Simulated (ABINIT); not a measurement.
# FeS2 (Marcasite): G0W0 with ABINIT, start to end, part 2 of 3

Wanted: ground state, empty states, screening and self-energy for FeS2 (Marcasite).

ABINIT 10.8.3; PBE and many-body steps on it, plane waves. Known limits of the many-body steps: not at the basis limit; no spin polarisation; d states lean on the start; coarse k mesh.

So far. Step 2 (Ground state): The gap is indirect, with the least direct gap 0.27 eV higher.

## 3. Bands along the symmetry lines

Level of this step: DFT, PBE, plane waves, norm-conserving pseudopotentials (ABINIT).

Levels along a band path, at the cheap level, show where the edges lie and whether the meshes to come will hold them.

Input file run.abi:

```
acell 3*1.0 Angstrom
rprim 
  4.444600000000 0.000000000000 0.000000000000
  0.000000000000 5.424600000000 0.000000000000
  0.000000000000 0.000000000000 3.386400000000
ntypat 2
znucl 26 16
natom 6
typat 1 1 2 2 2 2
xred 
  0.000000000000 0.000000000000 0.000000000000
  0.500000000000 0.500000000000 0.500000000000
  0.200400000000 0.378700000000 0.000000000000
  0.799600000000 0.621300000000 0.000000000000
  0.700400000000 0.121300000000 0.500000000000
  0.299600000000 0.878700000000 0.500000000000
pp_dirpath "pseudos"
pseudos "Fe.upf, S.upf"
ecut 41
iscf -2
irdden 1
kptopt 0
nkpt 100
kpt 
  0.00000000 0.00000000 0.00000000
  0.06250000 0.00000000 0.00000000
  0.12500000 0.00000000 0.00000000
  0.18750000 0.00000000 0.00000000
  0.25000000 0.00000000 0.00000000
  0.31250000 0.00000000 0.00000000
  0.37500000 0.00000000 0.00000000
  0.43750000 0.00000000 0.00000000
  0.50000000 0.00000000 0.00000000
  0.50000000 0.06250000 0.00000000
  0.50000000 0.12500000 0.00000000
  0.50000000 0.18750000 0.00000000
  0.50000000 0.25000000 0.00000000
  0.50000000 0.31250000 0.00000000
  0.50000000 0.37500000 0.00000000
  0.50000000 0.43750000 0.00000000
  0.50000000 0.50000000 0.00000000
  0.43750000 0.50000000 0.00000000
  0.37500000 0.50000000 0.00000000
  0.31250000 0.50000000 0.00000000
  0.25000000 0.50000000 0.00000000
  0.18750000 0.50000000 0.00000000
  0.12500000 0.50000000 0.00000000
  0.06250000 0.50000000 0.00000000
  0.00000000 0.50000000 0.00000000
  0.00000000 0.43750000 0.00000000
  0.00000000 0.37500000 0.00000000
  0.00000000 0.31250000 0.00000000
  0.00000000 0.25000000 0.00000000
  0.00000000 0.18750000 0.00000000
  0.00000000 0.12500000 0.00000000
  0.00000000 0.06250000 0.00000000
  0.00000000 0.00000000 0.00000000
  0.00000000 0.00000000 0.06250000
  0.00000000 0.00000000 0.12500000
  0.00000000 0.00000000 0.18750000
  0.00000000 0.00000000 0.25000000
  0.00000000 0.00000000 0.31250000
  0.00000000 0.00000000 0.37500000
  0.00000000 0.00000000 0.43750000
  0.00000000 0.00000000 0.50000000
  0.06250000 0.00000000 0.50000000
  0.12500000 0.00000000 0.50000000
  0.18750000 0.00000000 0.50000000
  0.25000000 0.00000000 0.50000000
  0.31250000 0.00000000 0.50000000
  0.37500000 0.00000000 0.50000000
  0.43750000 0.00000000 0.50000000
  0.50000000 0.00000000 0.50000000
  0.50000000 0.06250000 0.50000000
  0.50000000 0.12500000 0.50000000
  0.50000000 0.18750000 0.50000000
  0.50000000 0.25000000 0.50000000
  0.50000000 0.31250000 0.50000000
  0.50000000 0.37500000 0.50000000
  0.50000000 0.43750000 0.50000000
  0.50000000 0.50000000 0.50000000
  0.43750000 0.50000000 0.50000000
  0.37500000 0.50000000 0.50000000
  0.31250000 0.50000000 0.50000000
  0.25000000 0.50000000 0.50000000
  0.18750000 0.50000000 0.50000000
  0.12500000 0.50000000 0.50000000
  0.06250000 0.50000000 0.50000000
  0.00000000 0.50000000 0.50000000
  0.00000000 0.43750000 0.50000000
  0.00000000 0.37500000 0.50000000
  0.00000000 0.31250000 0.50000000
  0.00000000 0.25000000 0.50000000
  0.00000000 0.18750000 0.50000000
  0.00000000 0.12500000 0.50000000
  0.00000000 0.06250000 0.50000000
  0.00000000 0.00000000 0.50000000
  0.50000000 0.00000000 0.00000000
  0.50000000 0.00000000 0.06250000
  0.50000000 0.00000000 0.12500000
  0.50000000 0.00000000 0.18750000
  0.50000000 0.00000000 0.25000000
  0.50000000 0.00000000 0.31250000
  0.50000000 0.00000000 0.37500000
  0.50000000 0.00000000 0.43750000
  0.50000000 0.00000000 0.50000000
  0.00000000 0.50000000 0.00000000
  0.00000000 0.50000000 0.06250000
  0.00000000 0.50000000 0.12500000
  0.00000000 0.50000000 0.18750000
  0.00000000 0.50000000 0.25000000
  0.00000000 0.50000000 0.31250000
  0.00000000 0.50000000 0.37500000
  0.00000000 0.50000000 0.43750000
  0.00000000 0.50000000 0.50000000
  0.50000000 0.50000000 0.00000000
  0.50000000 0.50000000 0.06250000
  0.50000000 0.50000000 0.12500000
  0.50000000 0.50000000 0.18750000
  0.50000000 0.50000000 0.25000000
  0.50000000 0.50000000 0.31250000
  0.50000000 0.50000000 0.37500000
  0.50000000 0.50000000 0.43750000
  0.50000000 0.50000000 0.50000000
istwfk *1
nband 35
nbdbuf 2
tolwfr 1e-08
nstep 40
prtwf 0
prtvol 0
indata_prefix "in"
outdata_prefix "out"
tmpdata_prefix "tmp"
```

Launch:

```
OMP_NUM_THREADS=1 mpirun -n 16 abinit run.abi > log
```

Numbers of over 12 decimals in the logs are rounded to 6 here.

Output:

```text
.Version 10.8.3 of ABINIT. v10.8.2 released Aug 2026.

 Symmetries : space group Pn n m (# 58); Bravais oP (primitive ortho.)
[... echo of the input left out ...]
== DATASET  1 ==================================================================
-   mpi_nproc: 16, omp_nthreads: 1 (-1 if OMP is not activated)

--- !DatasetInfo
iteration_state: {dtset: 1, }
dimensions: {natom: 6, nkpt: 100, mband: 35, nsppol: 1, nspinor: 1, nspden: 1, mpw: 6944, }
cutoff_energies: {ecut:  41.0, pawecutdg:  -1.0, }
electrons: {nelect:   5.60000000E+01, charge:   0.00000000E+00, occopt:   1.00000000E+00, tsmear:   1.00000000E-02, }

 Real(R)+Recip(G) space primitive vectors, cartesian coordinates (Bohr,Bohr^-1):
 R(1)=  8.3990767  0.0000000  0.0000000  G(1)=  0.1190607  0.0000000  0.0000000
 R(2)=  0.0000000 10.2510083  0.0000000  G(2)=  0.0000000  0.0975514  0.0000000
 R(3)=  0.0000000  0.0000000  6.3993686  G(3)=  0.0000000  0.0000000  0.1562654
 Unit cell volume ucvol=  5.5097927E+02 bohr^3
 Angles (23,13,12)=  9.00000000E+01  9.00000000E+01  9.00000000E+01 degrees

 getcut: wavevector=  0.0000  0.0000  0.0000  ngfft=  50  60  40
         ecut(hartree)=     41.000   => boxcut(ratio)=   2.03062

--- Pseudopotential description ------------------------------------------------
- Fe Generated using ONCVPSP code by D. R. Hamann
- 26.00000  16.00000  171031                  znucl, zion, pspdat
12 -101130 2 -1 1426                          pspcod,pspxc,lmax,lloc,mmax
     nproj     2     2     2
  pspatm : epsatm=   15.00261711
         --- l  ekb(1:nproj) -->
             0   10.165788    1.464615
             1    1.604130   -0.486925
             2   -5.507915   -2.033348
 pspatm: atomic psp has been read  and splines computed

- S Generated using ONCVPSP code by D. R. Hamann
- 16.00000   6.00000  171031                  znucl, zion, pspdat
12 -101130 2 -1 1146                          pspcod,pspxc,lmax,lloc,mmax
     nproj     2     2     2
  pspatm : epsatm=    9.01821529
         --- l  ekb(1:nproj) -->
[...]
pspatm: atomic psp has been read  and splines computed

--------------------------------------------------------------------------------

================================================================================
 prteigrs : about to open file out_EIG
 Non-SCF case, kpt    1 (  0.00000  0.00000  0.00000), residuals and eigenvalues=
  2.85E-09  5.11E-09  3.39E-09  7.50E-09  3.89E-09  4.01E-09  3.70E-09  6.02E-09
  4.69E-09  5.32E-09  6.33E-09  6.04E-09  6.78E-09  4.97E-09  5.89E-09  8.94E-09
  6.65E-09  7.09E-09  9.10E-09  6.55E-09  9.80E-09  6.66E-09  2.37E-09  3.10E-09
[...]
-2.8419E+00 -2.8419E+00 -1.5989E+00 -1.5989E+00 -1.5949E+00 -1.5948E+00
 -1.5932E+00 -1.5932E+00 -2.7800E-01 -1.9568E-01 -1.1801E-01 -9.2644E-02
  5.9844E-02  1.1870E-01  1.3047E-01  1.5480E-01  1.8627E-01  1.8927E-01
[...]
4.1691E-01  4.1691E-01  4.2862E-01  4.2862E-01  5.8185E-01
 Non-SCF case, kpt  100 (  0.50000  0.50000  0.50000), residuals and eigenvalues=
[...]
2.0486E-01  2.0486E-01  2.4158E-01  2.4158E-01  2.9121E-01  2.9121E-01
  3.1914E-01  3.1914E-01  3.2985E-01  3.2985E-01  4.0217E-01  4.0217E-01
  4.1485E-01  4.1485E-01  4.3096E-01  4.3096E-01  5.7807E-01

--- !ResultsGS
iteration_state: {dtset: 1, }
comment   : Summary of ground state results
lattice_vectors:
- [  8.3990767,   0.0000000,   0.0000000, ]
- [  0.0000000,  10.2510083,   0.0000000, ]
- [  0.0000000,   0.0000000,   6.3993686, ]
lattice_lengths: [   8.39908,   10.25101,    6.39937, ]
lattice_angles: [ 90.000,  90.000,  90.000, ] # degrees, (23, 13, 12)
lattice_volume:   5.5097927E+02
convergence: {deltae:  0.000E+00, res2:  0.000E+00, residm:  9.992E-09, diffor:  0.000E+00, }
etotal    :  -2.94929740E+02
entropy   :   0.00000000E+00
fermie    :   3.40295897E-01
cartesian_stress_tensor: null
pressure_GPa: null
xred      :
- [  0.0000E+00,   0.0000E+00,   0.0000E+00, Fe]
- [  5.0000E-01,   5.0000E-01,   5.0000E-01, Fe]
- [  2.0040E-01,   3.7870E-01,   0.0000E+00,  S]
- [  7.9960E-01,   6.2130E-01,   0.0000E+00,  S]
- [  7.0040E-01,   1.2130E-01,   5.0000E-01,  S]
- [  2.9960E-01,   8.7870E-01,   5.0000E-01,  S]
cartesian_forces: null
force_length_stats: {min: null, max: null, mean: null, }

 Integrated electronic density in atomic spheres:
 ------------------------------------------------
 Atom  Sphere_radius  Integrated_density
[...]
================================================================================

 ----iterations are completed or convergence reached----

 Mean square residual over all n,k,spin=   52.932E-10; max=  99.920E-10
 reduced coordinates (array xred) for    6 atoms
[...]
cartesian coordinates (angstrom) at end:
    1      0.000000     0.000000     0.000000
    2      2.222300     2.712300     1.693200
    3      0.890698     2.054296     0.000000
    4      3.553902     3.370304     0.000000
    5      3.112998     0.658004     1.693200
    6      1.331602     4.766596     1.693200
 length scales=  1.889726125908  1.889726125908  1.889726125908 bohr
              =  1.000000000000  1.000000000000  1.000000000000 angstroms
 prteigrs : about to open file out_EIG
 Eigenvalues (hartree) for nkpt= 100  k points:
 kpt#   1, nband= 35, wtk=  1.00000, kpt=  0.0000  0.0000  0.0000 (reduced coord)
[...]
kpt#   2, nband= 35, wtk=  1.00000, kpt=  0.0625  0.0000  0.0000 (reduced coord)
[...]
kpt#   3, nband= 35, wtk=  1.00000, kpt=  0.1250  0.0000  0.0000 (reduced coord)
[...]
kpt#  99, nband= 35, wtk=  1.00000, kpt=  0.5000  0.5000  0.4375 (reduced coord)
[...]
0.42862    0.42862    0.58185
 kpt# 100, nband= 35, wtk=  1.00000, kpt=  0.5000  0.5000  0.5000 (reduced coord)
[...]
0.20192    0.20192    0.20486    0.20486    0.24158    0.24158    0.29121    0.29121
   0.31914    0.31914    0.32985    0.32985    0.40217    0.40217    0.41485    0.41485
   0.43096    0.43096    0.57807

== END DATASET(S) ==============================================================
================================================================================

 -outvars: echo values of variables after computation  --------
            nband          35
             nkpt         100
          spgroup          58
 [... the other variables as echoed above ...]

 Calculation completed.
```

It took 82 s on 16 MPI ranks of Arm Neoverse N1, shared host; peak memory 1.4 GiB; 22 min of CPU time.

This step gave:

```
gap                        : 0.7859 eV
k of the valence top       : 0.4375, 0, 0
k of the conduction bottom : 0, 0.5, 0.5
least direct gap           : 1.083 eV
```

The gap is 0.786 eV, −0.044 eV from the run before at this level.

The electronic bands at the labelled points (eV, zero at the top of the highest filled band):

| point | band 25 | band 26 | band 27 | band 28 | band 29 | band 30 | band 31 | band 32 |
| --- | --- | --- | --- | --- | --- | --- | --- | --- |
| Γ | -0.98 | -0.75 | -0.72 | -0.55 | 1.19 | 1.37 | 2.74 | 3.02 |
| halfway | -0.84 | -0.75 | -0.72 | -0.41 | 1.49 | 1.77 | 2.07 | 2.15 |
| X | -0.67 | -0.67 | -0.12 | -0.12 | 1.66 | 1.66 | 1.94 | 1.94 |
| halfway | -0.79 | -0.79 | -0.45 | -0.45 | 1.69 | 1.69 | 1.75 | 1.75 |
| S | -1.11 | -1.11 | -0.89 | -0.89 | 1.30 | 1.30 | 1.83 | 1.83 |
| halfway | -0.84 | -0.84 | -0.47 | -0.47 | 1.39 | 1.39 | 2.30 | 2.30 |
| Y | -0.83 | -0.83 | -0.34 | -0.34 | 1.10 | 1.10 | 2.36 | 2.36 |
| halfway | -0.97 | -0.76 | -0.57 | -0.56 | 1.12 | 1.21 | 2.65 | 2.67 |
| Γ | -0.98 | -0.75 | -0.72 | -0.55 | 1.19 | 1.37 | 2.74 | 3.02 |
| halfway | -0.95 | -0.95 | -0.18 | -0.07 | 1.50 | 1.60 | 1.67 | 2.40 |
| Z | -0.92 | -0.92 | -0.38 | -0.38 | 1.38 | 1.38 | 1.60 | 1.60 |
| halfway | -0.84 | -0.84 | -0.33 | -0.33 | 1.26 | 1.26 | 1.80 | 1.80 |
| U | -0.77 | -0.77 | -0.31 | -0.31 | 1.46 | 1.46 | 1.98 | 1.98 |
| halfway | -0.89 | -0.89 | -0.32 | -0.32 | 1.50 | 1.50 | 1.86 | 1.86 |
| R | -0.62 | -0.62 | -0.33 | -0.33 | 1.64 | 1.64 | 1.98 | 1.98 |
| halfway | -1.08 | -1.08 | -0.34 | -0.34 | 1.15 | 1.15 | 2.15 | 2.15 |
| T | -1.41 | -1.41 | -0.35 | -0.35 | 0.79 | 0.79 | 2.07 | 2.07 |
| halfway | -1.00 | -1.00 | -0.36 | -0.36 | 1.03 | 1.03 | 1.92 | 1.92 |
| Z | -0.92 | -0.92 | -0.38 | -0.38 | 1.38 | 1.38 | 1.60 | 1.60 |
| jump to X | -0.67 | -0.67 | -0.12 | -0.12 | 1.66 | 1.66 | 1.94 | 1.94 |
| halfway | -0.88 | -0.88 | -0.24 | -0.24 | 1.02 | 1.02 | 2.23 | 2.23 |
| U | -0.77 | -0.77 | -0.31 | -0.31 | 1.46 | 1.46 | 1.98 | 1.98 |
| jump to Y | -0.83 | -0.83 | -0.34 | -0.34 | 1.10 | 1.10 | 2.36 | 2.36 |
| halfway | -0.93 | -0.93 | -0.02 | -0.02 | 1.31 | 1.31 | 1.78 | 1.78 |
| T | -1.41 | -1.41 | -0.35 | -0.35 | 0.79 | 0.79 | 2.07 | 2.07 |
| jump to S | -1.11 | -1.11 | -0.89 | -0.89 | 1.30 | 1.30 | 1.83 | 1.83 |

## 4. Empty states on the mesh, 2×2×4 mesh, 97 bands

The sums over transitions need many empty states on a uniform mesh; this step solves for them.

Input file run.abi:

```
acell 3*1.0 Angstrom
rprim 
  4.444600000000 0.000000000000 0.000000000000
  0.000000000000 5.424600000000 0.000000000000
  0.000000000000 0.000000000000 3.386400000000
ntypat 2
znucl 26 16
natom 6
typat 1 1 2 2 2 2
xred 
  0.000000000000 0.000000000000 0.000000000000
  0.500000000000 0.500000000000 0.500000000000
  0.200400000000 0.378700000000 0.000000000000
  0.799600000000 0.621300000000 0.000000000000
  0.700400000000 0.121300000000 0.500000000000
  0.299600000000 0.878700000000 0.500000000000
pp_dirpath "pseudos"
pseudos "Fe.upf, S.upf"
ecut 41
ngkpt 2 2 4
nshiftk 1
shiftk 0 0 0
kptopt 1
chksymbreak 0
iscf -2
irdden 1
istwfk *1
nband 97
nbdbuf 8
tolwfr 1e-09
nstep 60
prtvol 0
indata_prefix "in"
outdata_prefix "out"
tmpdata_prefix "tmp"
```

Output:

```text
.Version 10.8.3 of ABINIT. v10.8.2 released Aug 2026.

 Symmetries : space group Pn n m (# 58); Bravais oP (primitive ortho.)
[... echo of the input left out ...]
== DATASET  1 ==================================================================
-   mpi_nproc: 16, omp_nthreads: 1 (-1 if OMP is not activated)
-    --> not optimal distribution: autoparal keyword recommended in input file <--

--- !DatasetInfo
iteration_state: {dtset: 1, }
dimensions: {natom: 6, nkpt: 12, mband: 97, nsppol: 1, nspinor: 1, nspden: 1, mpw: 6944, }
cutoff_energies: {ecut:  41.0, pawecutdg:  -1.0, }
electrons: {nelect:   5.60000000E+01, charge:   0.00000000E+00, occopt:   1.00000000E+00, tsmear:   1.00000000E-02, }

 Real(R)+Recip(G) space primitive vectors, cartesian coordinates (Bohr,Bohr^-1):
 R(1)=  8.3990767  0.0000000  0.0000000  G(1)=  0.1190607  0.0000000  0.0000000
 R(2)=  0.0000000 10.2510083  0.0000000  G(2)=  0.0000000  0.0975514  0.0000000
 R(3)=  0.0000000  0.0000000  6.3993686  G(3)=  0.0000000  0.0000000  0.1562654
 Unit cell volume ucvol=  5.5097927E+02 bohr^3
 Angles (23,13,12)=  9.00000000E+01  9.00000000E+01  9.00000000E+01 degrees

 getcut: wavevector=  0.0000  0.0000  0.0000  ngfft=  50  60  40
         ecut(hartree)=     41.000   => boxcut(ratio)=   2.03062

--- Pseudopotential description ------------------------------------------------
- Fe Generated using ONCVPSP code by D. R. Hamann
- 26.00000  16.00000  171031                  znucl, zion, pspdat
12 -101130 2 -1 1426                          pspcod,pspxc,lmax,lloc,mmax
     nproj     2     2     2
  pspatm : epsatm=   15.00261711
         --- l  ekb(1:nproj) -->
             0   10.165788    1.464615
             1    1.604130   -0.486925
             2   -5.507915   -2.033348
 pspatm: atomic psp has been read  and splines computed

- S Generated using ONCVPSP code by D. R. Hamann
- 16.00000   6.00000  171031                  znucl, zion, pspdat
12 -101130 2 -1 1146                          pspcod,pspxc,lmax,lloc,mmax
     nproj     2     2     2
  pspatm : epsatm=    9.01821529
         --- l  ekb(1:nproj) -->
[...]
pspatm: atomic psp has been read  and splines computed

--------------------------------------------------------------------------------

================================================================================
 prteigrs : about to open file out_EIG
 Non-SCF case, kpt    1 (  0.00000  0.00000  0.00000), residuals and eigenvalues=
  7.96E-10  6.35E-10  2.27E-10  1.63E-10  9.00E-10  1.65E-10  2.52E-10  2.16E-10
  1.39E-10  3.53E-10  5.68E-10  4.65E-10  6.17E-10  1.53E-10  8.12E-10  9.73E-10
  7.83E-10  4.17E-10  1.81E-10  8.90E-10  2.31E-10  9.61E-10  3.48E-10  8.11E-10
[...]
2.70E-05
 -2.8419E+00 -2.8419E+00 -1.5989E+00 -1.5989E+00 -1.5949E+00 -1.5948E+00
 -1.5932E+00 -1.5932E+00 -2.7800E-01 -1.9568E-01 -1.1801E-01 -9.2644E-02
  5.9844E-02  1.1870E-01  1.3047E-01  1.5480E-01  1.8627E-01  1.8927E-01
[...]
1.6046E+00  1.6164E+00  1.6704E+00  1.7010E+00  1.7224E+00  1.7279E+00
  1.7298E+00  1.7528E+00  1.7747E+00  1.8001E+00  1.8014E+00  1.8260E+00
  1.8314E+00
 prteigrs : prtvol=0 or 1, do not print more k-points.

--- !ResultsGS
iteration_state: {dtset: 1, }
comment   : Summary of ground state results
lattice_vectors:
- [  8.3990767,   0.0000000,   0.0000000, ]
- [  0.0000000,  10.2510083,   0.0000000, ]
- [  0.0000000,   0.0000000,   6.3993686, ]
lattice_lengths: [   8.39908,   10.25101,    6.39937, ]
lattice_angles: [ 90.000,  90.000,  90.000, ] # degrees, (23, 13, 12)
lattice_volume:   5.5097927E+02
convergence: {deltae:  0.000E+00, res2:  0.000E+00, residm:  9.971E-10, diffor:  0.000E+00, }
etotal    :  -2.94929740E+02
entropy   :   0.00000000E+00
fermie    :   3.40295897E-01
cartesian_stress_tensor: null
pressure_GPa: null
xred      :
- [  0.0000E+00,   0.0000E+00,   0.0000E+00, Fe]
- [  5.0000E-01,   5.0000E-01,   5.0000E-01, Fe]
- [  2.0040E-01,   3.7870E-01,   0.0000E+00,  S]
- [  7.9960E-01,   6.2130E-01,   0.0000E+00,  S]
- [  7.0040E-01,   1.2130E-01,   5.0000E-01,  S]
- [  2.9960E-01,   8.7870E-01,   5.0000E-01,  S]
cartesian_forces: null
force_length_stats: {min: null, max: null, mean: null, }

 Integrated electronic density in atomic spheres:
 ------------------------------------------------
 Atom  Sphere_radius  Integrated_density
[...]
================================================================================

 ----iterations are completed or convergence reached----

 Mean square residual over all n,k,spin=   45.515E-11; max=  99.713E-11
 reduced coordinates (array xred) for    6 atoms
[...]
0.700400000000      0.121300000000      0.500000000000
       0.299600000000      0.878700000000      0.500000000000

 cartesian coordinates (angstrom) at end:
    1      0.000000     0.000000     0.000000
    2      2.222300     2.712300     1.693200
    3      0.890698     2.054296     0.000000
    4      3.553902     3.370304     0.000000
    5      3.112998     0.658004     1.693200
    6      1.331602     4.766596     1.693200
 length scales=  1.889726125908  1.889726125908  1.889726125908 bohr
              =  1.000000000000  1.000000000000  1.000000000000 angstroms
 prteigrs : about to open file out_EIG
 Eigenvalues (hartree) for nkpt=  12  k points:
 kpt#   1, nband= 97, wtk=  0.06250, kpt=  0.0000  0.0000  0.0000 (reduced coord)
[...]
1.55743    1.58293    1.59264    1.59815    1.60464    1.61644    1.67037    1.70102
   1.72243    1.72792    1.72976    1.75277    1.77470    1.80005    1.80138    1.82595
   1.83142
 prteigrs : prtvol=0 or 1, do not print more k-points.

== END DATASET(S) ==============================================================
================================================================================

 -outvars: echo values of variables after computation  --------
            nband          97
             nkpt          12
          spgroup          58
 [... the other variables as echoed above ...]

 Calculation completed.
```

Elapsed: 39 s, on 16 MPI ranks; peak memory 1.2 GiB.

This step gave:

```yaml
gap: 0.8106 eV
k_of_the_valence_top: 0, 0.5, 0.25
k_of_the_conduction_bottom: 0, 0.5, 0.5
least_direct_gap: 1.134 eV
k_points_computed: 12
lowest_point_of_the_top_converged_band_above_the_valence_top: 35.09 eV
```

On this mesh the gap is 0.811 eV.

(Part 2 of 3 ends here.)

[Paths, hosts, dates, memory and timing lines, banners, echoed tables and standing remarks are left out of the program output.]

[Logs are printed without paths, hosts, clocks, repeated set-up lines and the standing remarks that a program may print on its own settings, such as how far it seeks lower states.]

[Runs of the session that timed out or met a known fault of the program may be left out.]

[Hosts, paths, dates, database ids (printed as entryN), source tags and the programs' standing remarks are cut or masked in the printed files.]

[G0W0 gaps are taken among the corrected bands and points alone; a level outside them can change the order at an edge.]

[Where the unnamed code stands beside ABINIT at settings called matched, ABINIT's density can come from a denser mesh and the files from another edition; pairs whose starting gaps differed by over 0.03 eV were left out, so agreement reads better than it is.]
